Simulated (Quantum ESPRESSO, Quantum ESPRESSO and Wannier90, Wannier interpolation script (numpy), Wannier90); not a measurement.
## Sc: intrinsic spin Hall effect

Wanted: a Wannier model of Sc with spin–orbit coupling and its spin Hall conductivity.

Calculated with Quantum ESPRESSO and Wannier90; PBE, plane waves, spinors with spin–orbit coupling; Wannier interpolation.

This is a report of a sequence of runs, with most program output left out.

## 1. Set-up

The structure is hexagonal, space group P6_3/mmc (No. 194). Conventional cell: a = 3.309 Å, b = 3.309 Å, c = 5.273 Å, α = 90.00°, β = 90.00°, γ = 120.00°. Nearest to Sc lie 12 Sc at 3.26 to 3.31 Å.

The cell is taken from the Crystallography Open Database. 

## 2. The state with spin–orbit coupling

Without spin–orbit coupling the spin Hall conductivity of a non-magnetic crystal vanishes, so the run uses two-component states. It also sets the energy scale for the windows of the Wannier step.

The input, scf.in:

```
&control
  calculation = 'scf', prefix = 'w', outdir = './tmp', pseudo_dir = './pseudo'
/
&system
  ibrav = 0, nat = 2, ntyp = 1
  ecutwfc = 66
  occupations = 'smearing', smearing = 'fd', degauss = 0.003675
  nbnd = 55
  noncolin = .true., lspinorb = .true.
/
&electrons
  conv_thr = 1e-09, mixing_beta = 0.4, mixing_mode = 'plain', electron_maxstep = 100
/
CELL_PARAMETERS angstrom
 3.30900000 0.00000000 0.00000000
 -1.65450000 2.86567806 0.00000000
 0.00000000 0.00000000 5.27330000
ATOMIC_SPECIES
 Sc 1.0 Sc.upf
ATOMIC_POSITIONS crystal
 Sc 0.33333333 0.66666667 0.25000000
 Sc 0.66666667 0.33333333 0.75000000
K_POINTS automatic
 7 7 4 0 0 0
```

Run with:

```bash
$ OMP_NUM_THREADS=1 mpirun -n 4 pw.x -nk 4 -in scf.in > scf.out
```

Elapsed: 25 s, on 4 MPI ranks of Intel Xeon Platinum 8375C at 2.90GHz (Ice Lake), shared host; 99 s of CPU time.

This step gave:

```yaml
fermi_energy: 9.090 eV
```

The run, held to time reversal, converged; its Fermi energy lies at 9.09 eV on this program's zero.

## 3. States along a path

A path that lies mostly off the mesh serves as the test of the interpolation.

The input, bands.in:

```
&control
  calculation = 'bands', prefix = 'w', outdir = './tmp', pseudo_dir = './pseudo', verbosity = 'low'
/
&system
  ibrav = 0, nat = 2, ntyp = 1
  ecutwfc = 66
  occupations = 'smearing', smearing = 'fd', degauss = 0.003675
  nbnd = 55
  noncolin = .true., lspinorb = .true.
/
&electrons
  conv_thr = 1e-09, mixing_beta = 0.4, mixing_mode = 'plain', electron_maxstep = 100, diago_full_acc = .true.
/
CELL_PARAMETERS angstrom
 3.30900000 0.00000000 0.00000000
 -1.65450000 2.86567806 0.00000000
 0.00000000 0.00000000 5.27330000
ATOMIC_SPECIES
 Sc 1.0 Sc.upf
ATOMIC_POSITIONS crystal
 Sc 0.33333333 0.66666667 0.25000000
 Sc 0.66666667 0.33333333 0.75000000
K_POINTS crystal_b
6
 0.00000000 0.00000000 0.00000000 10
 0.50000000 -0.00000000 0.00000000 10
 0.33333333 0.33333333 0.00000000 10
 0.00000000 0.00000000 0.00000000 10
 0.00000000 0.00000000 0.50000000 10
 0.50000000 -0.00000000 0.50000000 10
```

Run with:

```bash
$ OMP_NUM_THREADS=1 mpirun -n 4 pw.x -nk 4 -in bands.in > bands.out
```

It took 55 s on 4 MPI ranks; 3.7 min of CPU time.

## 4. Non-self-consistent run

This interface needs every point of a uniform mesh, without symmetry, and many empty states for the outer window.

The input, nscf.in:

```
&control
  calculation = 'nscf', prefix = 'w', outdir = './tmp', pseudo_dir = './pseudo', verbosity = 'low'
/
&system
  ibrav = 0, nat = 2, ntyp = 1
  ecutwfc = 66
  occupations = 'smearing', smearing = 'fd', degauss = 0.003675
  nbnd = 90
  noncolin = .true., lspinorb = .true.
  nosym = .true., noinv = .true.
/
&electrons
  conv_thr = 1e-09, mixing_beta = 0.4, mixing_mode = 'plain', electron_maxstep = 100, diago_full_acc = .true.
/
CELL_PARAMETERS angstrom
 3.30900000 0.00000000 0.00000000
 -1.65450000 2.86567806 0.00000000
 0.00000000 0.00000000 5.27330000
ATOMIC_SPECIES
 Sc 1.0 Sc.upf
ATOMIC_POSITIONS crystal
 Sc 0.33333333 0.66666667 0.25000000
 Sc 0.66666667 0.33333333 0.75000000
K_POINTS crystal
75
 0.0000000000 0.0000000000 0.0000000000 0.01333333
 0.0000000000 0.0000000000 0.3333333333 0.01333333
 0.0000000000 0.0000000000 0.6666666667 0.01333333
 ... (the rest of the uniform mesh)
```

Run with:

```bash
$ OMP_NUM_THREADS=1 mpirun -n 4 pw.x -nk 4 -in nscf.in > nscf.out
```

Run time: 1.7 min. Hardware: 4 MPI ranks; 6.8 min of CPU time.

## 5. The interface to Wannier90

Overlaps between neighbouring points give spreads and the position operator; the spin matrices serve the spin current.

The input, pw2wan.in:

```
&inputpp
  outdir = './tmp', prefix = 'w', seedname = 'w'
  write_mmn = .true., write_amn = .true., write_spn = .true., spn_formatted = .true.
/
```

Run with:

```bash
$ OMP_NUM_THREADS=1 mpirun -n 4 pw2wannier90.x -in pw2wan.in > pw2wannier90.out
```

Elapsed: 33 s, on 4 MPI ranks; 2.2 min of CPU time.

## 6. Wannier90

The subspace is chosen for smoothness across the zone with the frozen states kept; with no localisation steps the functions are the projections of the trial orbitals on that subspace.

The input, w.win:

```
num_wann = 36
num_bands = 74
exclude_bands = 1-16
dis_win_max = 39.02
dis_froz_max = 12.09
dis_num_iter = 100
dis_conv_tol = 1e-7
dis_mix_ratio = 0.8
num_iter = 0
conv_tol = 1e-6
conv_window = 4
num_print_cycles = 50
guiding_centres = true
spinors = true
spn_formatted = true
write_u_matrices = true
begin projections
f=0.333333,0.666667,0.250000:s;p;d
f=0.666667,0.333333,0.750000:s;p;d
end projections
begin unit_cell_cart
ang
 3.30900000 0.00000000 0.00000000
 -1.65450000 2.86567806 0.00000000
 0.00000000 0.00000000 5.27330000
end unit_cell_cart
begin atoms_frac
Sc 0.33333333 0.66666667 0.25000000
Sc 0.66666667 0.33333333 0.75000000
end atoms_frac
mp_grid = 5 5 3
begin kpoints
 0.0000000000 0.0000000000 0.0000000000
 0.0000000000 0.0000000000 0.3333333333
 0.0000000000 0.0000000000 0.6666666667
 ... (the rest of the uniform mesh)
end kpoints
```

Run with:

```bash
$ OMP_NUM_THREADS=1 mpirun -n 4 wannier90.x w > wannier90.out
```

This step gave:

| Property | Result |
| --- | --- |
| gauge-invariant spread | 36.38 Å² |
| diagonal spread | 0.02036 Å² |
| off-diagonal spread | 25.61 Å² |
| total spread | 62.01 Å² |

## 7. Check of the interpolation

Before any sum the model is held against the path.

The input, w.win:

```
(the same file with)
geninterp = true
```

Run with:

```bash
$ OMP_NUM_THREADS=1 postw90.x w > geninterp.out
```

Wannier model against the run's bands. Electronic bands along the path, in eV, zero at the Fermi level; # counts the bands kept:

| point | #1 | #2 | #3 | #4 | #5 | #6 | #7 | #8 |
| --- | --- | --- | --- | --- | --- | --- | --- | --- |
| Γ | -5.10 | -5.10 | -1.65 | -1.65 | 0.41 | 0.41 | 1.59 | 1.59 |
| halfway | -3.89 | -3.89 | -0.78 | -0.78 | -0.24 | -0.24 | 0.46 | 0.46 |
| M | -1.55 | -1.55 | -1.03 | -1.03 | -0.68 | -0.68 | -0.34 | -0.34 |
| halfway | -1.25 | -1.25 | -0.80 | -0.80 | -0.56 | -0.56 | -0.40 | -0.40 |
| K | -0.67 | -0.67 | -0.64 | -0.64 | -0.61 | -0.61 | -0.44 | -0.44 |
| halfway | -3.49 | -3.49 | -0.56 | -0.56 | -0.32 | -0.32 | 0.21 | 0.21 |
| Γ | -5.10 | -5.10 | -1.65 | -1.65 | 0.41 | 0.41 | 1.59 | 1.59 |
| halfway | -4.65 | -4.65 | -2.24 | -2.24 | 0.49 | 0.49 | 1.47 | 1.47 |
| A | -3.73 | -3.73 | -3.73 | -3.73 | 0.86 | 0.86 | 0.86 | 0.86 |
| halfway | -2.61 | -2.61 | -2.61 | -2.61 | 0.43 | 0.43 | 0.43 | 0.43 |
| L | -1.45 | -1.45 | -1.45 | -1.45 | 0.06 | 0.06 | 0.06 | 0.06 |

The same for DFT:

| point | #1 | #2 | #3 | #4 | #5 | #6 | #7 | #8 |
| --- | --- | --- | --- | --- | --- | --- | --- | --- |
| Γ | -5.10 | -5.10 | -1.65 | -1.65 | 0.41 | 0.41 | 1.59 | 1.59 |
| M | -1.58 | -1.58 | -1.03 | -1.03 | -0.68 | -0.68 | -0.29 | -0.29 |
| K | -0.66 | -0.66 | -0.65 | -0.65 | -0.58 | -0.58 | -0.44 | -0.44 |
| Γ | -5.10 | -5.10 | -1.65 | -1.65 | 0.41 | 0.41 | 1.59 | 1.59 |
| A | -3.62 | -3.62 | -3.62 | -3.62 | 0.89 | 0.89 | 0.89 | 0.89 |
| L | -1.45 | -1.45 | -1.45 | -1.45 | 0.04 | 0.04 | 0.04 | 0.04 |

Read from the output:

| Quantity | Value |
| --- | --- |
| miss along the path near the Fermi energy, r.m.s. | 0.0137 eV |
| miss along the path near the Fermi energy, largest | 0.0531 eV |

## 8. Berry-phase sums

Now the model is summed over the zone. Several meshes show the convergence; the finer ones use the symmetry of the state to skip equivalent points.

A script takes Wannier90's subspace and gauge as they are, with no iterations of its own, and reads the exact spin matrices. Pairs of states closer than 0.02 eV are damped in the spin and orbital sums (the key broadening serves the optics alone). Meshes are rounded to multiples of the Wannier mesh, and the results are averaged over the point group, which imposes its zeros and equalities. The key l_leaves_out drops the listed p shells from the orbital operator. 

The input, berry.in:

```
seed = w
model = wannier90
reduce_mesh = true
fermi_energy = 9.08961
temperature = 300
threads = 4
electrons = 6
meshes = 35 35 21  70 70 42  105 105 63
outer_window = 3.79 39.02
frozen_window = 3.79 12.09
l_leaves_out = 2 5  # p shells of the metals
broadening = 0.2
```

Run with:

```bash
$ python berry.py berry.in
```

It took 94 s on 4 threads; peak memory 0.42 GiB; 5.8 min of CPU time.

The model follows the run's bands within 1.5 eV of the Fermi energy to 14 meV r.m.s. and 53 meV at worst, inside the 50 and 400 meV that were set as limits.

On the meshes from coarse to fine the spin Hall component z:xy at 300 K reads 30, 37 and 36 (hbar/e) S/cm. The last step changes it by about 4 %.

T = 300 K, mesh [105, 105, 63]. Table of spin Hall conductivity by shift of the Fermi energy, zero at the neutral filling; values in (hbar/e) S/cm:

| shift of the Fermi energy (eV) | z:xy | x:yz | y:zx |
| --- | --- | --- | --- |
| -1.50 | 10 | 3.9 | 3.8 |
| -1.40 | 13.1 | 5.1 | 4.8 |
| -1.30 | 15.3 | 6.4 | 6 |
| -1.20 | 18 | 7.9 | 7.4 |
| -1.10 | 21.6 | 9.8 | 9.2 |
| -1.00 | 26.8 | 12.5 | 11.8 |
| -0.90 | 35.2 | 16.2 | 15.4 |
| -0.80 | 51.6 | 21.4 | 20.6 |
| -0.65 | 157 | 40.9 | 39.5 |
| -0.55 | 159 | 96 | 93.8 |
| -0.45 | 138 | 117 | 116 |
| -0.35 | 130 | 54.5 | 54.5 |
| -0.25 | 135 | 30.8 | 30.5 |
| -0.15 | 93.8 | 28 | 26.4 |
| -0.05 | 49.1 | 16.5 | 15.2 |
| 0.00 | 36 | 12 | 11 |
| 0.05 | 28.6 | 9.8 | 9 |
| 0.15 | 9.7 | 17.8 | 18.3 |
| 0.25 | 8.5 | 46.5 | 46.1 |
| 0.35 | 13.4 | 7.4 | 7.9 |
| 0.45 | -1 | -2.2 | 0.4 |
| 0.55 | -9.4 | -6.8 | -2 |
| 0.65 | -13.9 | -11.6 | -3.2 |
| 0.80 | -29.4 | -22.8 | -3 |
| 0.90 | -40.4 | -25.5 | -7.4 |
| 1.00 | -36.8 | -29.9 | -16.9 |
| 1.10 | -62.7 | -42.2 | -33.9 |
| 1.20 | -53.3 | -61.5 | -57.3 |
| 1.30 | -64.1 | -93.1 | -92.6 |
| 1.40 | -116 | -122 | -124 |
| 1.50 | -236 | -296 | -294 |

Lorentzian half width 0.2 eV; sound only where both levels lie in the frozen window. Interband conductivity against photon energy:

| photon energy (eV) | Re xx = Re yy (S/cm) | Re zz (S/cm) |
| --- | --- | --- |
| 0.0000 | 1519 | 685 |
| 0.2500 | 1692 | 807 |
| 0.5000 | 2080 | 1043 |
| 0.7500 | 2795 | 1337 |
| 1.0000 | 3805 | 1994 |
| 1.2500 | 4622 | 3145 |
| 1.5000 | 5136 | 4468 |
| 1.7500 | 5186 | 5332 |
| 2.0000 | 4776 | 5791 |
| 2.2500 | 4092 | 5818 |
| 2.5000 | 3748 | 4980 |
| 2.7500 | 3552 | 4023 |
| 3.0000 | 3224 | 3469 |
| 3.2500 | 3077 | 3226 |
| 3.5000 | 3242 | 3286 |
| 3.7500 | 3516 | 3325 |
| 4.0000 | 3350 | 3043 |
| 4.2500 | 2632 | 2499 |
| 4.5000 | 2074 | 2010 |
| 4.7500 | 1838 | 1746 |
| 5.0000 | 1769 | 1725 |
| 5.2500 | 1946 | 1912 |
| 5.5000 | 2567 | 2500 |
| 5.7500 | 3701 | 3678 |
| 6.0000 | 5137 | 3852 |

## 9. Spin Hall conductivity by postw90

postw90 gives one component by its own formula, as a check of size and sign.

The input, w.win:

```
(the same file with)
berry = true
berry_task = shc
shc_method = qiao
berry_kmesh = 20 20 12
shc_alpha = 3
shc_beta = 1
shc_gamma = 2
kubo_adpt_smr = false
kubo_smr_fixed_en_width = 0.1
fermi_energy_min = 8.0896
fermi_energy_max = 10.0896
fermi_energy_step = 0.1
```

Run with:

```bash
$ OMP_NUM_THREADS=1 mpirun -n 4 postw90.x w > shc.out
```

T = 0 K, mesh [20, 20, 12]. The spin Hall conductivity, y:zx by shift of the Fermi energy, zero at the Fermi energy typed for the model:

| shift of the Fermi energy (eV) | spin Hall conductivity, y:zx ((hbar/e) S/cm) |
| --- | --- |
| -1.000 | -39.4 |
| -0.900 | -35.2 |
| -0.800 | -31.2 |
| -0.700 | -20.3 |
| -0.600 | -0.9 |
| -0.500 | 23 |
| -0.400 | 10.7 |
| -0.300 | -14.3 |
| -0.200 | -25.9 |
| -0.100 | -27 |
| 0.000 | -37 |
| 0.100 | -40.4 |
| 0.200 | 46.5 |
| 0.300 | -2.1 |
| 0.400 | -88.2 |
| 0.500 | -90.6 |
| 0.600 | -90.1 |
| 0.700 | -86.9 |
| 0.800 | -82.8 |
| 0.900 | 161 |
| 1.000 | 155 |

The scan is centred on the Fermi energy typed for the model. At zero temperature and on this coarse mesh it is a rough check: at zero shift it gives -37, and the dense sum at 300 K gave 11 for this component. The two also damp close pairs of states differently (0.1 and 0.02 eV), which matters where spin–orbit splittings are that small.

## 10. By hand

The volume an atom is 25.00 Å³, and its cube root, d = 2.92 Å, serves as a length scale. One conductance quantum over that length gives (e²/h)/d = 3.874×10⁻⁵ S / 2.92×10⁻⁸ cm = 1327 S/cm. The computed 36 (ħ/e) × S/cm is 0.03 of that. For a sample with a resistivity of 50 μΩ cm (σ = 2×10⁴ S/cm, a value assumed for the example) the spin Hall angle, θ = (2e/ħ) σ_s/σ, would be 2 × 36/20000 = 0.36 %; authors who leave out the factor 2 quote half of that.

## 11. Results

```yaml
spin_hall_conductivity_z_xy_spin_current_field_at_300_k: 36 (hbar/e) S/cm
wannier_functions: 36, miss along the path 14 meV r.m.s. near the Fermi energy
```

**Reading.** The spin Hall conductivity z:xy is 36 (hbar/e) S/cm, a small value. Within ±1.0 eV this spin Hall component is largest in size, about 169, with the Fermi energy shifted by -0.60 eV, and it changes sign in that range; away from zero shift the mesh wasn't checked. Only the intrinsic part is computed; wherever there are carriers, scattering adds side-jump and skew parts of either sign.

[Logs and program files are shortened in this print: banners, set-up blocks, solver, clock and traceback lines can be left out without a mark of their own.]

[Logs are printed without paths, hosts, clocks, repeated set-up lines and the standing remarks that a program may print on its own settings, such as how far it seeks lower states.]

[Hosts, paths, dates, database ids (printed as entryN), source tags and the programs' standing remarks are cut or masked in the printed files.]

[Where a cell is said to come from a database of computed structures, the database is the Materials Project.]

[Lattice constants of own cells that a recipe calls measured were typed without a cited source.]

[This study's Quantum ESPRESSO runs used version 7.5.]
